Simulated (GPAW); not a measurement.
# CaMnSn: what the settings do to the optical spectrum

Settings are changed, step by step, from a base run on CaMnSn.

Calculated with GPAW 26.7.0; DFT, PBE, plane-wave PAW (GPAW data sets), scalar-relativistic, RPA, optical limit.

**1. The structure**

It takes space group P4/nmm (No. 129, tetragonal). The conventional cell has a = 4.484 Å, b = 4.484 Å, c = 7.507 Å, α = 90.00°, β = 90.00°, γ = 90.00°. Nearest to Sn lie 4 Mn at 2.99 Å and 5 Ca at 3.24 to 3.25 Å. Mn has 4 Ca at 2.57 Å and 4 Sn at 2.99 Å nearest. Nearest to Ca lie 4 Mn at 2.57 Å and 5 Sn at 3.24 to 3.25 Å. Farther neighbours are not listed.

**2. Ground state**

The self-consistent density comes first; it also tells whether there is a gap, which decides the occupations and the need for a Drude term.

This step: DFT, PBE, plane-wave PAW (GPAW data sets), scalar-relativistic, ground state (GPAW 26.7.0).

Input file gs.py:

```python
from ase import Atoms
from ase.dft.bandgap import bandgap
from gpaw import GPAW, PW, FermiDirac

atoms = Atoms(['Sn', 'Sn', 'Mn', 'Mn', 'Ca', 'Ca'],
              cell=[[4.48400000, 0.00000000, 0.00000000],
                    [0.00000000, 4.48400000, 0.00000000],
                    [0.00000000, 0.00000000, 7.50700000]],
              scaled_positions=[[0.50000000, 0.00000000, 0.26300000],
                                [0.00000000, 0.50000000, 0.73700000],
                                [0.50000000, 0.50000000, 0.00000000],
                                [0.00000000, 0.00000000, 0.00000000],
                                [0.50000000, 0.00000000, 0.83200000],
                                [0.00000000, 0.50000000, 0.16800000]],
              pbc=[True, True, True])
atoms.set_initial_magnetic_moments([0.0, 0.0, 4.0, 4.0, 0.0, 0.0])
atoms.calc = GPAW(mode=PW(400), xc='PBE', kpts={'size': (5, 5, 3), 'gamma': True},
                  occupations=FermiDirac(0.05), maxiter=150, txt='gs.txt')
print('energy (eV)', atoms.get_potential_energy())
print('Fermi level (eV)', atoms.calc.get_fermi_level())
print('valence electrons', atoms.calc.get_number_of_electrons())
print('gap (eV)', bandgap(atoms.calc, output=None)[0])
print('direct gap (eV)', bandgap(atoms.calc, direct=True, output=None)[0])
print('moments', atoms.get_magnetic_moments().round(3).tolist())
atoms.calc.write('gs.gpw')
```

Launch:

```console
> OMP_NUM_THREADS=1 python gs.py
```

Numbers of over 12 decimals in the logs are rounded to 6 here.

What it wrote:

```text
__  _  _
 | _ |_)|_||  |
 |__||  | ||/\| - 26.7.0

Versions:
  Python: 3.12.14
  ASE:    3.29.0
  Numpy:  2.5.5
  Scipy:  1.18.1
  Libxc:  7.0.0

Input parameters:
  mode=PW(ecut=400.0),
  kpts=MonkhorstPack(size=(5, 5, 3), gamma=True),
  maxiter=150,
  occupations=Occupations(name='fermi-dirac', width=0.05, fixmagmom=False),
  xc=XC(name='PBE')

Diagonalizing LCAO Hamiltonian
Converting LCAO to pw mode
[...]
|         46 |         7.503 |     0.000 |         7.705 |     0.000 |
|        ... |               |           |               |           |
|         53 |        10.993 |     0.000 |        11.374 |     0.000 |

No gap
No difference between direct/indirect transitions

--- standard output ---
energy (eV) -28.133714
Fermi level (eV) 5.460788
valence electrons 78.0
gap (eV) 0.0
direct gap (eV) 0.0
moments [-0.067, -0.067, 3.011, 3.011, 0.031, 0.031]
[key lines of the parts left out:]
Converged in 16 steps
Free energy:     -28.152646
dipole moment: (-39.915058, -39.915058, -33.402584)  # |e|*Ang
```

Elapsed: 99 s, on 1 thread of Arm Neoverse V2, shared host; peak memory 0.24 GiB.

This step gave:

- energy: -28.13 eV
- Fermi energy: 5.461 eV
- electrons: 78
- site moments: -0.067, -0.067, 3.011, 3.011, 0.031, 0.031 μB

There are states at the Fermi level within the smearing, so the occupations stay smeared and the carriers get a Drude term.

**3. Bands for the response**

The response needs many more empty bands than the density does.

This step: DFT, PBE, plane-wave PAW (GPAW data sets), scalar-relativistic, bands at fixed density (GPAW 26.7.0).

Input file nscf.py:

```python
from ase.dft.bandgap import bandgap
from gpaw import GPAW, FermiDirac

calc = GPAW('gs.gpw').fixed_density(kpts={'size': (8, 8, 6), 'gamma': True}, nbands=67, convergence={'bands': 61},
                                    occupations=FermiDirac(0.05), txt='nscf.txt')
print('gap (eV)', bandgap(calc, output=None)[0])
print('direct gap (eV)', bandgap(calc, direct=True, output=None)[0])
calc.write('full.gpw', mode='all')
```

Launch:

```console
> OMP_NUM_THREADS=1 python nscf.py
```

What it wrote:

```text
Diagonalizing LCAO Hamiltonian
Converting LCAO to pw mode
convergence criteria:
- Maximum integral of absolute [eigenst]ate change: 4e-08 eV^2 / valence electron
maximum number of iterations: 150

SCF iterations
|iter     |      energy | eigst |  dens |  magmom |
|iter:   1||             | +2.07 |       |  +6.2930|
|iter:   2||             | +1.39 |       |  +6.2930|
|iter:   3||             | +0.43 |       |  +6.2930|
[...]
|iter:  12||             | -6.83 |       |  +6.2930|
|iter:  13||             | -7.40 |       |  +6.2930|
|iter:  14||             | -7.87c|       |  +6.2930|
SCF steps: 14
  __  _  _
 | _ |_)|_||  |
 |__||  | ||/\| - 26.7.0

Versions:
  Python: 3.12.14
  ASE:    3.29.0
  Numpy:  2.5.5
  Scipy:  1.18.1
  Libxc:  7.0.0

Input parameters:
  mode=PW(ecut=400.0),
  convergence={'bands': 61},
  gpts=array([21, 21, 35]),
  kpts=MonkhorstPack(size=(8, 8, 6), gamma=True),
  maxiter=150,
  nbands=67,
  occupations=Occupations(name='fermi-dirac', width=0.05, fixmagmom=False),
  parallel={},
  xc=XC(name='PBE')

--- standard output ---
gap (eV) 0.0
direct gap (eV) 0.0
```

It took 7.9 min on 1 thread; peak memory 0.6 GiB.

**4. Dielectric function, RPA**

Transitions between filled and empty bands, summed over the zone, give the optical response, so mesh, band count and broadening shape it.

The induced potential is part of this response.

This step: DFT, PBE, plane-wave PAW (GPAW data sets), scalar-relativistic, RPA, optical limit (GPAW 26.7.0).

Input file df.py:

```python
from gpaw.response.df import DielectricFunction

df = DielectricFunction('full.gpw', frequencies={'type': 'nonlinear', 'domega0': 0.03, 'omega2': 8},
                        ecut=80,
                        eta=0.15,
                        nbands=61,
                        rate=0.05,
                        txt='df.txt')
for direction in ['x', 'z']:
    df.get_dielectric_function(xc='RPA', direction=direction, filename=f'df_{direction}.csv')
```

Launch:

```console
> OMP_NUM_THREADS=1 python df.py
```

What it wrote:

```text
Using integrator: PointIntegrator
NonLinearFrequencyDescriptor(from 0.000 to 90.926 eV, 532 points)
Nonperiodic BCs:  [False False False]
Using integrator: PointIntegrator
NonLinearFrequencyDescriptor(from 0.000 to 90.926 eV, 532 points)
Nonperiodic BCs:  [False False False]
Using integrator: PointIntegrator

Calculating chi0 body with:
    Ground state adapter containing:
    Number of spins: 2
    Number of kpoints: 384
    Number of irreducible kpoints: 60
    Number of completely occupied states: 31
    Number of partially occupied states: 44

[...]
Integral kind: spectral function wings

Calculating drude chi0 with:
    Number of frequency points:532
    Plasma frequency decay rate: 0.05 eV

    Ground state adapter containing:
    Number of spins: 2
    Number of kpoints: 384
    Number of irreducible kpoints: 60
    Number of completely occupied states: 31
    Number of partially occupied states: 44

Symmetries of q_c:
    Direct symmetries (Uq -> q): 8
    Indirect symmetries (TUq -> q): 8
In total 16 allowed symmetries.

60 groups of equivalent kpoints. 84.375% reduction.

Integral kind: intraband
Plasma frequency:
[[3.4 -0.j 0.  +0.j 0.  -0.j]
 [0.  +0.j 3.4 -0.j 0.  +0.j]
 [0.  -0.j 0.  +0.j 2.52+0.j]]
```

The job ended after 2.7 min (1 thread; peak memory 1.8 GiB).

Sum at mesh points, not converged in k. Im ε against photon energy; read off at these points:

| photon energy (eV) | E ∥ x | E ∥ z |
| --- | --- | --- |
| 0.50 | 45.8 | 22.8 |
| 0.75 | 32.5 | 16.2 |
| 1.00 | 20.8 | 11.3 |
| 1.25 | 15.8 | 7.21 |
| 1.50 | 13.4 | 6.30 |
| 1.75 | 11.9 | 6.26 |
| 2.00 | 11.1 | 7.06 |
| 2.25 | 9.49 | 7.03 |
| 2.50 | 8.01 | 5.93 |
| 2.75 | 7.36 | 6.35 |
| 3.00 | 7.18 | 6.29 |
| 3.25 | 7.15 | 6.46 |
| 3.50 | 7.07 | 7.00 |
| 3.75 | 6.38 | 6.58 |
| 4.00 | 6.68 | 7.47 |
| 4.25 | 6.25 | 6.99 |
| 4.50 | 6.59 | 5.70 |
| 4.75 | 6.08 | 5.14 |
| 5.00 | 5.36 | 4.21 |
| 5.25 | 4.58 | 3.58 |
| 5.50 | 4.22 | 3.23 |
| 5.75 | 4.13 | 2.82 |
| 6.00 | 3.90 | 2.38 |
| 6.25 | 3.76 | 2.13 |
| 6.50 | 3.68 | 2.03 |
| 6.75 | 3.46 | 1.87 |
| 7.00 | 3.59 | 2.02 |
| 7.25 | 3.37 | 2.13 |
| 7.50 | 2.92 | 2.27 |
| 7.75 | 2.61 | 2.21 |
| 8.00 | 2.23 | 2.09 |
| 8.25 | 2.05 | 2.01 |
| 8.50 | 2.15 | 1.86 |
| 8.75 | 2.04 | 1.69 |
| 9.00 | 1.85 | 1.66 |
| 9.25 | 1.57 | 1.65 |
| 9.50 | 1.39 | 1.70 |
| 9.75 | 1.31 | 1.73 |
| 10.00 | 1.16 | 1.71 |

**5. Fewer bands**

Transitions reach only as high as the empty bands summed, and the bands left out also lower the static response.

Changes to df.py since step 4:

```diff
@@ -5,6 +5,6 @@
                         eta=0.15,
-                        nbands=61,
+                        nbands=46,
                         rate=0.05,
                         txt='df.txt')
-for direction in ['x', 'z']:
+for direction in ['x']:
     df.get_dielectric_function(xc='RPA', direction=direction, filename=f'df_{direction}.csv')
```

Launch:

```console
> OMP_NUM_THREADS=1 python df.py
```

What it wrote:

```text
Using integrator: PointIntegrator
NonLinearFrequencyDescriptor(from 0.000 to 84.484 eV, 525 points)
Nonperiodic BCs:  [False False False]
Using integrator: PointIntegrator
NonLinearFrequencyDescriptor(from 0.000 to 84.484 eV, 525 points)
Nonperiodic BCs:  [False False False]
Using integrator: PointIntegrator

Calculating chi0 body with:
    Ground state adapter containing:
    Number of spins: 2
    Number of kpoints: 384
    Number of irreducible kpoints: 60
    Number of completely occupied states: 31
    Number of partially occupied states: 44

[...]
Integral kind: spectral function wings

Calculating drude chi0 with:
    Number of frequency points:525
    Plasma frequency decay rate: 0.05 eV

    Ground state adapter containing:
    Number of spins: 2
    Number of kpoints: 384
    Number of irreducible kpoints: 60
    Number of completely occupied states: 31
    Number of partially occupied states: 44

Symmetries of q_c:
    Direct symmetries (Uq -> q): 8
    Indirect symmetries (TUq -> q): 8
In total 16 allowed symmetries.

60 groups of equivalent kpoints. 84.375% reduction.

Integral kind: intraband
Plasma frequency:
[[3.4 -0.j 0.  +0.j 0.  -0.j]
 [0.  +0.j 3.4 -0.j 0.  +0.j]
 [0.  -0.j 0.  +0.j 2.52+0.j]]
```

It took 97 s on 1 thread; peak memory 1.8 GiB.

The runs together. The Im ε by photon energy; read off at these points:

| photon energy (eV) | base run | fewer bands |
| --- | --- | --- |
| 0.50 | 45.8 | 45.7 |
| 0.75 | 32.5 | 32.4 |
| 1.00 | 20.8 | 20.8 |
| 1.25 | 15.8 | 15.8 |
| 1.50 | 13.4 | 13.4 |
| 1.75 | 11.9 | 11.9 |
| 2.00 | 11.1 | 11.1 |
| 2.25 | 9.49 | 9.55 |
| 2.50 | 8.01 | 8.04 |
| 2.75 | 7.36 | 7.19 |
| 3.00 | 7.18 | 6.75 |
| 3.25 | 7.15 | - |
| 3.50 | 7.07 | - |
| 3.75 | 6.38 | - |
| 4.00 | 6.68 | - |
| 4.25 | 6.25 | - |
| 4.50 | 6.59 | - |
| 4.75 | 6.08 | - |
| 5.00 | 5.36 | - |
| 5.25 | 4.58 | - |
| 5.50 | 4.22 | - |
| 5.75 | 4.13 | - |
| 6.00 | 3.90 | - |
| 6.25 | 3.76 | - |
| 6.50 | 3.68 | - |
| 6.75 | 3.46 | - |
| 7.00 | 3.59 | - |
| 7.25 | 3.37 | - |
| 7.50 | 2.92 | - |
| 7.75 | 2.61 | - |
| 8.00 | 2.23 | - |
| 8.25 | 2.05 | - |
| 8.50 | 2.15 | - |
| 8.75 | 2.04 | - |
| 9.00 | 1.85 | - |
| 9.25 | 1.57 | - |
| 9.50 | 1.39 | - |
| 9.75 | 1.31 | - |
| 10.00 | 1.16 | - |

**6. Local-field cutoff, 130 eV**

The size of the dielectric matrix is changed.

Input file df.py:

```python
from gpaw.response.df import DielectricFunction

df = DielectricFunction('full.gpw', frequencies={'type': 'nonlinear', 'domega0': 0.03, 'omega2': 8},
                        ecut=130,
                        eta=0.15,
                        nbands=61,
                        rate=0.05,
                        txt='df.txt')
for direction in ['z']:
    df.get_dielectric_function(xc='RPA', direction=direction, filename=f'df_{direction}.csv')
```

Launch:

```console
> OMP_NUM_THREADS=1 python df.py
```

What it wrote:

```text
Using integrator: PointIntegrator
NonLinearFrequencyDescriptor(from 0.000 to 90.926 eV, 532 points)
Nonperiodic BCs:  [False False False]
Using integrator: PointIntegrator
NonLinearFrequencyDescriptor(from 0.000 to 90.926 eV, 532 points)
Nonperiodic BCs:  [False False False]
Using integrator: PointIntegrator

Calculating chi0 body with:
    Ground state adapter containing:
    Number of spins: 2
    Number of kpoints: 384
    Number of irreducible kpoints: 60
    Number of completely occupied states: 31
    Number of partially occupied states: 44

[...]
Integral kind: spectral function wings

Calculating drude chi0 with:
    Number of frequency points:532
    Plasma frequency decay rate: 0.05 eV

    Ground state adapter containing:
    Number of spins: 2
    Number of kpoints: 384
    Number of irreducible kpoints: 60
    Number of completely occupied states: 31
    Number of partially occupied states: 44

Symmetries of q_c:
    Direct symmetries (Uq -> q): 8
    Indirect symmetries (TUq -> q): 8
In total 16 allowed symmetries.

60 groups of equivalent kpoints. 84.375% reduction.

Integral kind: intraband
Plasma frequency:
[[3.4 -0.j 0.  +0.j 0.  -0.j]
 [0.  +0.j 3.4 -0.j 0.  +0.j]
 [0.  -0.j 0.  +0.j 2.52+0.j]]
```

The job ended after 4.3 min (1 thread; peak memory 6.4 GiB).

The Im ε has structure finer than the step of the table below, so its rows give means over 0.5 eV, whole bins alone (the curve runs from 0.305 to 10.2 eV). Peaks (eV: height): base run 2.10: 7.22, 4.02: 7.50; local-field cutoff, 130 eV 2.10: 7.20, 4.02: 7.51.

The runs together. Table of Im ε by photon energy; means over each step:

| photon energy (eV) | base run | local-field cutoff, 130 eV |
| --- | --- | --- |
| 1.0 | 11.3 | 11.2 |
| 1.5 | 6.44 | 6.44 |
| 2.0 | 6.82 | 6.81 |
| 2.5 | 6.26 | 6.24 |
| 3.0 | 6.33 | 6.31 |
| 3.5 | 6.77 | 6.76 |
| 4.0 | 7.18 | 7.19 |
| 4.5 | 5.85 | 5.85 |
| 5.0 | 4.29 | 4.29 |
| 5.5 | 3.22 | 3.22 |
| 6.0 | 2.41 | 2.40 |
| 6.5 | 2.01 | 2.00 |
| 7.0 | 2.01 | 2.00 |
| 7.5 | 2.23 | 2.22 |
| 8.0 | 2.09 | 2.09 |
| 8.5 | 1.86 | 1.85 |
| 9.0 | 1.66 | 1.65 |
| 9.5 | 1.69 | 1.69 |

**7. Carrier damping, 0.01 eV**

The Drude term's damping is changed.

Input file df.py:

```python
from gpaw.response.df import DielectricFunction

df = DielectricFunction('full.gpw', frequencies={'type': 'nonlinear', 'domega0': 0.03, 'omega2': 8},
                        ecut=80,
                        eta=0.15,
                        nbands=61,
                        rate=0.01,
                        txt='df.txt')
for direction in ['x']:
    df.get_dielectric_function(xc='RPA', direction=direction, filename=f'df_{direction}.csv')
```

Launch:

```console
> OMP_NUM_THREADS=1 python df.py
```

What it wrote:

```text
Using integrator: PointIntegrator
NonLinearFrequencyDescriptor(from 0.000 to 90.926 eV, 532 points)
Nonperiodic BCs:  [False False False]
Using integrator: PointIntegrator
NonLinearFrequencyDescriptor(from 0.000 to 90.926 eV, 532 points)
Nonperiodic BCs:  [False False False]
Using integrator: PointIntegrator

Calculating chi0 body with:
    Ground state adapter containing:
    Number of spins: 2
    Number of kpoints: 384
    Number of irreducible kpoints: 60
    Number of completely occupied states: 31
    Number of partially occupied states: 44

[...]
Integral kind: spectral function wings

Calculating drude chi0 with:
    Number of frequency points:532
    Plasma frequency decay rate: 0.01 eV

    Ground state adapter containing:
    Number of spins: 2
    Number of kpoints: 384
    Number of irreducible kpoints: 60
    Number of completely occupied states: 31
    Number of partially occupied states: 44

Symmetries of q_c:
    Direct symmetries (Uq -> q): 8
    Indirect symmetries (TUq -> q): 8
In total 16 allowed symmetries.

60 groups of equivalent kpoints. 84.375% reduction.

Integral kind: intraband
Plasma frequency:
[[3.4 -0.j 0.  +0.j 0.  -0.j]
 [0.  +0.j 3.4 -0.j 0.  +0.j]
 [0.  -0.j 0.  +0.j 2.52+0.j]]
```

The job ended after 2.3 min (1 thread; peak memory 1.8 GiB).

[end of part 1 of 2]

[Machine, clock and banner lines and Python warnings are left out of the logs.]

[Logs are printed without paths, hosts, clocks, repeated set-up lines and the standing remarks that a program may print on its own settings, such as how far it seeks lower states.]

[Hosts, paths, dates, database ids (printed as entryN), source tags and the programs' standing remarks are cut or masked in the printed files.]
